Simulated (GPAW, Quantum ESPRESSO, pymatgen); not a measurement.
## Which functional reproduces the cell of TiC (Khamrabaevite)?

The experiment: a structure determination of TiC (Khamrabaevite) (Acta Chemica Scandinavica A 32 89 1978; from the Crystallography Open Database) gives coordinates of symmetry Fm-3m and, in the standard setting, a = 4.3280 Å; the temperature isn't stated. Of 1 other database entry left by a screen for date, conditions and known doubts (one for each paper, copies merged, outliers from papers on other subjects dropped), 1 agrees within 0.3 % on the edges; its volume differs by -0.7 %. The calculations give a static lattice, without the thermal and zero-point expansion that the measured cell holds, so a cell somewhat smaller than measured can be the better one. How near does each level of theory come, and at what cost?

Calculated with Quantum ESPRESSO 7.5; plane-wave DFT, scalar-relativistic, without spin-orbit coupling; levels PBE, PBEsol, LDA, rVV10, rev-vdW-DF2 and PBE-D3(BJ), program as each step says.

### 1. The structure

The structure is cubic, space group Fm-3m (No. 225). The conventional cell has a = 4.328 Å, b = 4.328 Å, c = 4.328 Å, α = 90.00°, β = 90.00°, γ = 90.00°. Nearest to Ti lie 6 C at 2.16 Å. C has 6 Ti at 2.16 Å nearest. Farther neighbours are not listed.

### 2. PBE, the base run (Quantum ESPRESSO, GBRV 1.5 ultrasoft)

PBE is the base level; it sets the cell against which the other runs are read. The cutoff is 544 eV.

The input, pw.in:

```
&control
  calculation = 'vc-relax'
  pseudo_dir = './'
  outdir = './tmp'
  disk_io = 'none'
  tstress = .true.
  tprnfor = .true.
  forc_conv_thr = 3.89e-04
  etot_conv_thr = 1.0e-4
  nstep = 60
/
&system
  ibrav = 0
  nat = 2
  ntyp = 2
  ecutwfc = 40
  ecutrho = 240
  occupations = 'smearing'
  smearing = 'fd'
  degauss = 0.00367
/
&electrons
  conv_thr = 1.0e-08
  mixing_beta = 0.4
  electron_maxstep = 120
/
&ions
/
&cell
  press_conv_thr = 0.15
/
ATOMIC_SPECIES
  Ti 47.867 ti_pbe_v1.4.uspp.F.UPF
  C 12.011 c_pbe_v1.2.uspp.F.UPF
CELL_PARAMETERS angstrom
  0.00000000 2.16400000 2.16400000
  2.16400000 0.00000000 2.16400000
  2.16400000 2.16400000 0.00000000
ATOMIC_POSITIONS crystal
  Ti 0.00000000 0.00000000 0.00000000
  C 0.50000000 0.50000000 0.50000000
K_POINTS automatic
  13 13 13 0 0 0
```

Started as:

```bash
OMP_NUM_THREADS=1 mpirun -n 4 pw.x -nk 4 -in pw.in > pw.x.log
```

The log of the run:

```text
Program PWSCF v.7.5 starts

     This program is part of the open-source Quantum ESPRESSO suite
     for quantum simulation of materials; please cite
         "P. Giannozzi et al., J. Phys.:Condens. Matter 21 395502 (2009);
         "P. Giannozzi et al., J. Phys.:Condens. Matter 29 465901 (2017);
         "P. Giannozzi et al., J. Chem. Phys. 152 154105 (2020);
          URL
     in publications or presentations arising from this work. More details at

     Parallel version (MPI & OpenMP), running on       4 processor cores
     Number of MPI processes:                 4
     Threads/MPI process:                     1

     MPI processes distributed on     1 nodes
     44329 MiB available memory on the printing compute node when the environment starts

     Current dimensions of program PWSCF are:
     Max number of different atomic species (ntypx) = 10
     Max number of k-points (npk) =  40000
     Max angular momentum in pseudopotentials (lmaxx) =  4
     Message from routine setup:
     using ibrav=0 with symmetry is DISCOURAGED, use correct ibrav instead

     K-points division:     npool     =       4
     Subspace diagonalization in iterative solution of the eigenvalue problem:
     a serial algorithm will be used

     G-vector sticks info
     --------------------
     sticks:   dense  smooth     PW     G-vecs:    dense   smooth      PW
     Sum         559     367    121                 8609     4645     941

     Using Slab Decomposition

     bravais-lattice index     =            0
     lattice parameter (alat)  =       5.7832  a.u.
     unit-cell volume          =     136.7724 (a.u.)^3
     number of atoms/cell      =            2
     number of atomic types    =            2
     number of electrons       =        16.00
     number of Kohn-Sham states=           12
     kinetic-energy cutoff     =      40.0000  Ry
     charge density cutoff     =     240.0000  Ry
     scf convergence threshold =      1.0E-08
     mixing beta               =       0.4000
     number of iterations used =            8  plain     mixing
     energy convergence thresh.=      1.0E-04
     force convergence thresh. =      3.9E-04
     press convergence thresh. =      1.5E-01
     Exchange-correlation= SLA  PW   PBE  PBE
                           (   1   4   3   4   0   0   0)
     nstep                     =           60

     celldm(1)=   5.783239  celldm(2)=   0.000000  celldm(3)=   0.000000
     celldm(4)=   0.000000  celldm(5)=   0.000000  celldm(6)=   0.000000

     crystal axes: (cart. coord. in units of alat)
               a(1) = (   0.000000   0.707107   0.707107 )
               a(2) = (   0.707107   0.000000   0.707107 )
               a(3) = (   0.707107   0.707107   0.000000 )

     reciprocal axes: (cart. coord. in units 2 pi/alat)
               b(1) = ( -0.707107  0.707107  0.707107 )
               b(2) = (  0.707107 -0.707107  0.707107 )
               b(3) = (  0.707107  0.707107 -0.707107 )

     PseudoPot. # 1 for Ti read from file:
     ./ti_pbe_v1.4.uspp.F.UPF
     Pseudo is Ultrasoft + core correction, Zval = 12.0
     Generated by new atomic code, or converted to UPF format
     Using radial grid of  851 points,  6 beta functions with:
                l(1) =   0
                l(2) =   0
                l(3) =   1
                l(4) =   1
                l(5) =   2
                l(6) =   2
     Q(r) pseudized with  6 coefficients,  rinner =    1.000   1.000   1.000
                                                       1.000   1.000

     PseudoPot. # 2 for C  read from file:
     ./c_pbe_v1.2.uspp.F.UPF
     Pseudo is Ultrasoft + core correction, Zval =  4.0
     Generated by new atomic code, or converted to UPF format
     Using radial grid of  721 points,  4 beta functions with:
                l(1) =   0
                l(2) =   0
                l(3) =   1
                l(4) =   1
     Q(r) pseudized with  8 coefficients,  rinner =    1.100   1.100   1.100

     atomic species   valence    mass     pseudopotential
     Ti               12.00    47.86700     Ti( 1.00)
     C                 4.00    12.01100     C ( 1.00)

     48 Sym. Ops., with inversion, found

   Cartesian axes

     site n.     atom                  positions (alat units)
         1        Ti     tau(   1) = (   0.0000000   0.0000000   0.0000000  )
         2        C      tau(   2) = (   0.7071068   0.7071068   0.7071068  )

     number of k points=    84  Fermi-Dirac smearing, width (Ry)=  0.0037
     [... k-point list left out ...]

     Dense  grid:     8609 G-vectors     FFT dimensions: (  30,  30,  30)

     Smooth grid:     4645 G-vectors     FFT dimensions: (  24,  24,  24)

     Estimated max dynamical RAM per process >      19.88 MB

     Estimated total dynamical RAM >      73.20 MB

     Check: negative core charge=   -0.000009

     Initial potential from superposition of free atoms

     starting charge      14.9999, renormalised to      16.0000

     negative rho (up, down):  1.208E-03 0.000E+00
     Starting wfcs are   14 randomized atomic wfcs

     total cpu time spent up to now is        0.6 secs

     per-process dynamical memory:    17.4 Mb

     Self-consistent Calculation

     iteration #  1     ecut=    40.00 Ry     beta= 0.40
[...]
press convergence thresh. =      1.5E-01
     Exchange-correlation= SLA  PW   PBE  PBE
                           (   1   4   3   4   0   0   0)

     celldm(1)=   5.783239  celldm(2)=   0.000000  celldm(3)=   0.000000
     celldm(4)=   0.000000  celldm(5)=   0.000000  celldm(6)=   0.000000

     crystal axes: (cart. coord. in units of alat)
               a(1) = (   0.000000   0.707797   0.707797 )
               a(2) = (   0.707797   0.000000   0.707797 )
               a(3) = (   0.707797   0.707797   0.000000 )

     reciprocal axes: (cart. coord. in units 2 pi/alat)
               b(1) = ( -0.706417  0.706417  0.706417 )
               b(2) = (  0.706417 -0.706417  0.706417 )
               b(3) = (  0.706417  0.706417 -0.706417 )

     PseudoPot. # 1 for Ti read from file:
     ./ti_pbe_v1.4.uspp.F.UPF
     Pseudo is Ultrasoft + core correction, Zval = 12.0
     Generated by new atomic code, or converted to UPF format
     Using radial grid of  851 points,  6 beta functions with:
[...]
l(6) =   2
     Q(r) pseudized with  6 coefficients,  rinner =    1.000   1.000   1.000
                                                       1.000   1.000

     PseudoPot. # 2 for C  read from file:
     ./c_pbe_v1.2.uspp.F.UPF
     Pseudo is Ultrasoft + core correction, Zval =  4.0
     Generated by new atomic code, or converted to UPF format
     Using radial grid of  721 points,  4 beta functions with:
                l(1) =   0
                l(2) =   0
                l(3) =   1
                l(4) =   1
     Q(r) pseudized with  8 coefficients,  rinner =    1.100   1.100   1.100

     atomic species   valence    mass     pseudopotential
     Ti               12.00    47.86700     Ti( 1.00)
     C                 4.00    12.01100     C ( 1.00)

     48 Sym. Ops., with inversion, found

   Cartesian axes

     site n.     atom                  positions (alat units)
         1        Ti     tau(   1) = (   0.0000000   0.0000000   0.0000000  )
         2        C      tau(   2) = (   0.7077969   0.7077969   0.7077969  )

     number of k points=    84  Fermi-Dirac smearing, width (Ry)=  0.0037
     [... k-point list left out ...]

     Dense  grid:     8609 G-vectors     FFT dimensions: (  30,  30,  30)

     Smooth grid:     4645 G-vectors     FFT dimensions: (  24,  24,  24)

     Estimated max dynamical RAM per process >      20.02 MB

     Estimated total dynamical RAM >      73.76 MB

     Check: negative core charge=   -0.000009

     Initial potential from superposition of free atoms

     starting charge      14.9999, renormalised to      16.0000

[...]
Starting wfcs are   14 randomized atomic wfcs

[...]
per-process dynamical memory:    25.9 Mb

     Self-consistent Calculation

[...]
c_bands:  1 eigenvalues not converged
[...]
total energy              =    -130.86286271 Ry
[...]
iteration # 11     ecut=    40.00 Ry     beta= 0.40
     Davidson diagonalization with overlap
     ethr =  1.66E-09,  avg # of iterations =  2.2

[...]
total cpu time spent up to now is        8.6 secs

     total energy              =    -130.86286274 Ry
     estimated scf accuracy    <          6.4E-09 Ry

     iteration # 12     ecut=    40.00 Ry     beta= 0.40
     Davidson diagonalization with overlap
     ethr =  3.98E-11,  avg # of iterations =  3.6

[...]
total cpu time spent up to now is        8.8 secs

     total energy              =    -130.86286274 Ry
     estimated scf accuracy    <          1.7E-09 Ry

     iteration # 13     ecut=    40.00 Ry     beta= 0.40
     Davidson diagonalization with overlap
     ethr =  1.05E-11,  avg # of iterations =  1.5

     negative rho (up, down):  1.017E-03 0.000E+00

     total cpu time spent up to now is        9.0 secs

     total energy              =    -130.86286274 Ry
     estimated scf accuracy    <          4.5E-10 Ry

     iteration # 14     ecut=    40.00 Ry     beta= 0.40
     Davidson diagonalization with overlap
     ethr =  2.82E-12,  avg # of iterations =  1.1

     negative rho (up, down):  1.017E-03 0.000E+00

     total cpu time spent up to now is        9.2 secs

     total energy              =    -130.86286274 Ry
     estimated scf accuracy    <          1.0E-09 Ry

     iteration # 15     ecut=    40.00 Ry     beta= 0.40
     Davidson diagonalization with overlap
     ethr =  2.82E-12,  avg # of iterations =  2.5

     negative rho (up, down):  1.017E-03 0.000E+00

     total cpu time spent up to now is        9.3 secs

     End of self-consistent calculation
     [... eigenvalues left out ...]
     the Fermi energy is    14.7271 ev

!    total energy              =    -130.86286274 Ry
     estimated scf accuracy    <          7.2E-12 Ry
     smearing contrib. (-TS)   =      -0.00017582 Ry
     internal energy E=F+TS    =    -130.86268692 Ry

     The total energy is F=E-TS. E is the sum of the following terms:
     one-electron contribution =     -29.63294889 Ry
     hartree contribution      =      22.85275608 Ry
     xc contribution           =     -21.69806960 Ry
     ewald contribution        =    -102.38442451 Ry

     convergence has been achieved in  15 iterations

     negative rho (up, down):  1.017E-03 0.000E+00

     Forces acting on atoms (cartesian axes, Ry/au):

     atom    1 type  1   force =    -0.00000000   -0.00000000    0.00000000
     atom    2 type  2   force =     0.00000000    0.00000000   -0.00000000

     Total force =     0.000000     Total SCF correction =     0.000000

     Computing stress (Cartesian axis) and pressure

     negative rho (up, down):  1.017E-03 0.000E+00
          total   stress  (Ry/bohr**3)                   (kbar)     P=       -0.06
  -0.00000039  -0.00000000  -0.00000000           -0.06       -0.00       -0.00
  -0.00000000  -0.00000039  -0.00000000           -0.00       -0.06       -0.00
  -0.00000000  -0.00000000  -0.00000039           -0.00       -0.00       -0.06

     Message from routine punch:
     Nothing written, as per user request (disk_io='none')

     [... timings left out ...]
=------------------------------------------------------------------------------=
   JOB DONE.
=------------------------------------------------------------------------------=
```

Run time: 10 s. Hardware: 4 MPI ranks of Arm Neoverse V2, shared host; peak memory 0.23 GiB.

Little changed from the start: no atom moved by 0.005 Å and no cell edge by 0.1 %.

Quantum ESPRESSO ends a cell relaxation with one calculation on a basis chosen anew, whose energy isn't comparable with those of the walk. The program keeps the symmetry of the start, so no distortion to lower symmetry was tested.

Conventional cell: a = 4.3322 Å (+0.10 %); volume 10.163 Å³ an atom.

PBE: volume error +0.3 %.

### 3. PBEsol

PBEsol was built with lattice constants of solids in mind.

Edit pw.in of step 2 so:

```diff
@@ -32,4 +32,4 @@
 ATOMIC_SPECIES
-  Ti 47.867 ti_pbe_v1.4.uspp.F.UPF
-  C 12.011 c_pbe_v1.2.uspp.F.UPF
+  Ti 47.867 ti_pbesol_v1.4.uspp.F.UPF
+  C 12.011 c_pbesol_v1.2.uspp.F.UPF
 CELL_PARAMETERS angstrom
```

The log of the run:

```text
[banner, memory and clock lines left out]
Program PWSCF v.7.5 starts

          URL

     Message from routine setup:
     using ibrav=0 with symmetry is DISCOURAGED, use correct ibrav instead

     G-vector sticks info

     bravais-lattice index     =            0
     lattice parameter (alat)  =       5.7832  a.u.
     unit-cell volume          =     136.7724 (a.u.)^3
     number of atoms/cell      =            2
[...]
Computing stress (Cartesian axis) and pressure

     negative rho (up, down):  9.058E-04 0.000E+00
          total   stress  (Ry/bohr**3)                   (kbar)     P=       -0.15
[...]
0.00000000  -0.00000104   0.00000000            0.00       -0.15        0.00
   0.00000000   0.00000000  -0.00000104            0.00        0.00       -0.15

     Message from routine punch:
     Nothing written, as per user request (disk_io='none')

     [... timings left out ...]
[key lines of the parts left out:]
!    total energy              =    -130.75496465 Ry
the Fermi energy is    15.0863 ev
convergence has been achieved in  15 iterations
```

Run time: 11 s. Hardware: 4 MPI ranks; peak memory 0.23 GiB; 44 s of CPU time.

Conventional cell: a = 4.2928 Å (-0.81 %); volume 9.888 Å³ an atom.

PBEsol: volume error -2.4 %, against +0.3 % for PBE; the edges move by 0.91 % at most.

### 4. LDA

The local density approximation comes next; it usually gives cells that are too small.

Edit pw.in of step 3 so:

```diff
@@ -32,4 +32,4 @@
 ATOMIC_SPECIES
-  Ti 47.867 ti_pbesol_v1.4.uspp.F.UPF
-  C 12.011 c_pbesol_v1.2.uspp.F.UPF
+  Ti 47.867 ti_lda_v1.4.uspp.F.UPF
+  C 12.011 c_lda_v1.2.uspp.F.UPF
 CELL_PARAMETERS angstrom
```

The log of the run:

```text
[banner, memory and clock lines left out]
Program PWSCF v.7.5 starts

          URL

     Message from routine setup:
     using ibrav=0 with symmetry is DISCOURAGED, use correct ibrav instead

     G-vector sticks info

     bravais-lattice index     =            0
     lattice parameter (alat)  =       5.7832  a.u.
     unit-cell volume          =     136.7724 (a.u.)^3
     number of atoms/cell      =            2
[...]
Computing stress (Cartesian axis) and pressure

     negative rho (up, down):  7.500E-04 0.000E+00
          total   stress  (Ry/bohr**3)                   (kbar)     P=       -0.20
[...]
-0.00000000  -0.00000138  -0.00000000           -0.00       -0.20       -0.00
   0.00000000  -0.00000000  -0.00000138            0.00       -0.00       -0.20

     Message from routine punch:
     Nothing written, as per user request (disk_io='none')

     [... timings left out ...]
[key lines of the parts left out:]
!    total energy              =    -130.90644303 Ry
the Fermi energy is    15.2643 ev
convergence has been achieved in  15 iterations
```

Run time: 11 s. Hardware: 4 MPI ranks; peak memory 0.23 GiB.

Conventional cell: a = 4.2619 Å (-1.53 %); volume 9.677 Å³ an atom.

LDA: volume error -4.5 %, against +0.3 % for PBE; the edges move by 1.62 % at most.

### 5. PBE, fixed cell

Holding the measured cell shows how hard the functional pushes on it.

Edit pw.in of step 4 so:

```diff
@@ -1,3 +1,3 @@
 &control
-  calculation = 'vc-relax'
+  calculation = 'relax'
   pseudo_dir = './'
@@ -28,8 +28,5 @@
 /
-&cell
-  press_conv_thr = 0.15
-/
 ATOMIC_SPECIES
-  Ti 47.867 ti_lda_v1.4.uspp.F.UPF
-  C 12.011 c_lda_v1.2.uspp.F.UPF
+  Ti 47.867 ti_pbe_v1.4.uspp.F.UPF
+  C 12.011 c_pbe_v1.2.uspp.F.UPF
 CELL_PARAMETERS angstrom
```

The log of the run:

```text
[banner, memory and clock lines left out]
Program PWSCF v.7.5 starts

          URL

     Message from routine setup:
     using ibrav=0 with symmetry is DISCOURAGED, use correct ibrav instead

     G-vector sticks info

     bravais-lattice index     =            0
     lattice parameter (alat)  =       5.7832  a.u.
     unit-cell volume          =     136.7724 (a.u.)^3
     number of atoms/cell      =            2
[...]
bfgs converged in   1 scf cycles and   0 bfgs steps
     (criteria: energy <  1.0E-04 Ry, force <  3.9E-04 Ry/Bohr)

     End of BFGS Geometry Optimization

     Final energy             =    -130.8628468064 Ry
Begin final coordinates

ATOMIC_POSITIONS (crystal)
Ti               0.0000000000        0.0000000000        0.0000000000
C                0.5000000000        0.5000000000        0.5000000000
End final coordinates

     Message from routine punch:
     Nothing written, as per user request (disk_io='none')

     [... timings left out ...]
[key lines of the parts left out:]
!    total energy              =    -130.86284681 Ry
the Fermi energy is    14.7775 ev
convergence has been achieved in  10 iterations
```

It took 2.9 s on 4 MPI ranks; peak memory 0.22 GiB; 11 s of CPU time.

Fixed cell: the pressure is +0.7 GPa, so this level wants a larger cell.

### 6. rVV10

rVV10 joins a stiff exchange to a nonlocal correlation term; it runs on the PBE potentials.

Edit pw.in of step 5 so:

```diff
@@ -1,3 +1,3 @@
 &control
-  calculation = 'relax'
+  calculation = 'vc-relax'
   pseudo_dir = './'
@@ -20,2 +20,3 @@
   degauss = 0.00367
+  input_dft = 'rvv10'
 /
@@ -27,2 +28,5 @@
 &ions
+/
+&cell
+  press_conv_thr = 0.15
 /
```

The log of the run:

```text
[banner, memory and clock lines left out]
Program PWSCF v.7.5 starts

          URL

     IMPORTANT: XC functional enforced from input :
     Exchange-correlation= RVV10
                           (   1   4  13   4  26   0   0)
     Any further DFT definition will be discarded
     Please, verify this is what you really want

     Message from routine setup:
     using ibrav=0 with symmetry is DISCOURAGED, use correct ibrav instead

     G-vector sticks info
[...]
Computing stress (Cartesian axis) and pressure

     negative rho (up, down):  1.034E-03 0.000E+00
          total   stress  (Ry/bohr**3)                   (kbar)     P=        0.05
[...]
-0.00000000   0.00000036  -0.00000000           -0.00        0.05       -0.00
  -0.00000000  -0.00000000   0.00000036           -0.00       -0.00        0.05

     Message from routine punch:
     Nothing written, as per user request (disk_io='none')

     [... timings left out ...]
[key lines of the parts left out:]
!    total energy              =    -130.97824815 Ry
the Fermi energy is    14.5320 ev
convergence has been achieved in  12 iterations
```

Wall time 14 s (4 MPI ranks); peak memory 0.3 GiB.

Conventional cell: a = 4.3559 Å (+0.65 %); volume 10.331 Å³ an atom.

rVV10: volume error +1.9 %, against +0.3 % for PBE; the edges move by 0.55 % at most.

(Part 1 of 2 ends here.)

[Logs are printed without paths, hosts, clocks, repeated set-up lines and the standing remarks that a program may print on its own settings, such as how far it seeks lower states.]

[Hosts, paths, dates, database ids (printed as entryN), source tags and the programs' standing remarks are cut or masked in the printed files.]

[Quantum ESPRESSO's closing line is left out.]
